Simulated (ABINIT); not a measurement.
Two runs on RbHO (P2_1/m).

```xyz
6
Lattice="4.1724 0.0000 0.0000 0.0000 4.1562 0.0000 -1.4557 0.0000 5.7717" Properties=species:S:1:pos:R:3 pbc="T T T"
Rb    0.3036    1.0391    1.6639
Rb    2.4131    3.1172    4.1078
H     0.6511    1.0391    5.3235
H     2.0656    3.1172    0.4482
O     0.2522    1.0391    4.4436
O     2.4645    3.1172    1.3281
```

The cell and positions are those that the Materials Project relaxed with its own functionals (PBE, PBE+U or r2SCAN), kept fixed.

The first (ABINIT, G0W0 on LDA, norm-conserving files, 2×2×2 mesh, 82 bands, screening to 106.1 eV, Godby-Needs plasmon pole) moved the gap on the mesh from 3.00 eV to 5.49 eV.

What gap does the second give (ABINIT, evGW0 on LDA, norm-conserving files, 2×2×2 mesh, 82 bands, screening to 106.1 eV, Godby-Needs plasmon pole, carried to self-consistency)?

5.85 eV, that is +0.36 eV from the first. Updating the levels in G widens the gap a little.

The 2×2×2 mesh is coarse for this cell, which bears on the long-range parts of exchange and screening.

The many-body steps are scalar-relativistic: spin-orbit coupling is not in them.

Measured cost of this study's runs, whether or not they are used above (ABINIT, LDA, RbHO, 6 atoms, cutoff 36 Ha), all on 4 MPI ranks of Arm Neoverse V1, shared host:

| run | k-mesh | bands | screening cutoff | frequencies | runs | wall time |
| --- | --- | --- | --- | --- | --- | --- |
| SCF | 6×6×4 | – | – | – | 1 | 1.8 min |
| states at fixed density | 2×2×2 | 90 | – | – | 1 | 41 s |
| screening | 2×2×2 | 82 | 3.9 Ha | plasmon pole | 1 | 22 s |
| G0W0 self-energy | 2×2×2 | 82 | 3.9 Ha | plasmon pole | 1 | 7.9 s |
| evGW0 self-energy, one cycle | 2×2×2 | 82 | 3.9 Ha | plasmon pole | 3 | 88 s each |

Each time is that of one step. Some steps read the files of earlier runs, which need not all be listed here.

[Paths, hosts, dates, memory and timing lines, banners, echoed tables and standing remarks are left out of the program output.]

[Logs are printed without paths, hosts, clocks, repeated set-up lines and the standing remarks that a program may print on its own settings, such as how far it seeks lower states.]

[Runs of the session that timed out or met a known fault of the program may be left out.]

[Hosts, paths, dates, database ids (printed as entryN), source tags and the programs' standing remarks are cut or masked in the printed files.]

[G0W0 gaps are taken among the corrected bands and points alone; a level outside them can change the order at an edge.]

[Where the unnamed code stands beside ABINIT at settings called matched, ABINIT's density can come from a denser mesh and the files from another edition; pairs whose starting gaps differed by over 0.03 eV were left out, so agreement reads better than it is.]
